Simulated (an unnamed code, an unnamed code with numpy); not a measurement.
# ZnCdSe2: pressure against V/V0, fitted and tested on a withheld row

System: ZnCdSe2, 1 Zn, 1 Cd and 2 Se in the cell, space group P3m1. Cell as run: a = 4.124, b = 4.124, c = 6.831 Å, angles 90.0, 90.0, 120.0°, 4 atoms. From the study “ZnCdSe2: band edges against volume”.

Method: DFT PBEsol, scalar-relativistic, plane waves, PAW (unnamed code). Settings shared by all rows: cutoff 420 eV, 12×12×6 k-mesh. A parabola through the 4 points from -2.9 to 4.0 GPa with the conduction minimum at Γ gives a gap of 0.66 eV and a slope of 39 meV/GPa at zero pressure. Semilocal functionals usually give gaps that are too small, and light masses that are too light along with them. Spin–orbit coupling is left out, which can shift and split bands of the heavier elements.

Results; the value marked ? is withheld:

```csv
V/V0,pressure (GPa)
0.85,13.08
0.9,7.48
0.94,3.99
0.97,1.83
1.03,-1.55
1.06,?
```

What pressure should the row at V/V0 = 1.06 hold? Fit a suitable law to the other rows.

**Law.** The bulk modulus is B = −dP/d ln V, and it changes with volume, so the pressure is fitted as a parabola in u = ln(V/0.97). In symbols, P = c0 + c1 u + c2 u², with pressure in GPa.

**Fit.** Least squares on 5 rows gives c0 = 1.7952, c1 = -64.8223 and c2 = 155.294.

```csv
V/V0,u,computed,fit,computed − fit
0.85,-0.13206,13.08,13.064,0.016
0.9,-0.074901,7.48,7.522,-0.042
0.94,-0.031416,3.99,3.985,0.005
0.97,0,1.83,1.795,0.035
1.03,0.060018,-1.55,-1.536,-0.014
```

At V = 0.97, where u = 0, the slope gives B = −dP/d ln V = 64.8 GPa. The fit crosses zero pressure at u = 0.0298, V = 0.9994.

**Prediction.** At V/V0 = 1.06, u = 0.088728, so the law predicts -2.734 GPa. The computed value is -2.87 GPa, 0.136 below the prediction (5.0 % of it). The row lies beyond the fitted rows, so this is an extrapolation. The miss is 5.2 times the rms residual of the fit, 0.026.

Wall times in the study that this comes from, which may hold more runs than are used here (unnamed code, PBEsol, ZnCdSe2, 4 atoms, cutoff 420 eV), all on 4 threads of Arm Neoverse V2, shared host:

| run | k-mesh | dense mesh | runs | wall time |
| --- | --- | --- | --- | --- |
| SCF | 6×6×4 | – | 1 | 2 s |
| cell relaxation | 12×12×6 | – | 8 | 29 to 58 s each |
| SCF, dense-mesh levels and bands, from a saved state | 12×12×6 | 12×12×6 | 6 | 13 to 16 s each |
| SCF and states at listed k-points, from a saved state | 12×12×6 | – | 6 | 11 to 13 s each |

[Launcher and loader lines and one remark on files are left out of these logs.]

[Logs are printed without paths, hosts, clocks, repeated set-up lines and the standing remarks that a program may print on its own settings, such as how far it seeks lower states.]

[Hosts, paths, dates, database ids (printed as entryN), source tags and the programs' standing remarks are cut or masked in the printed files.]
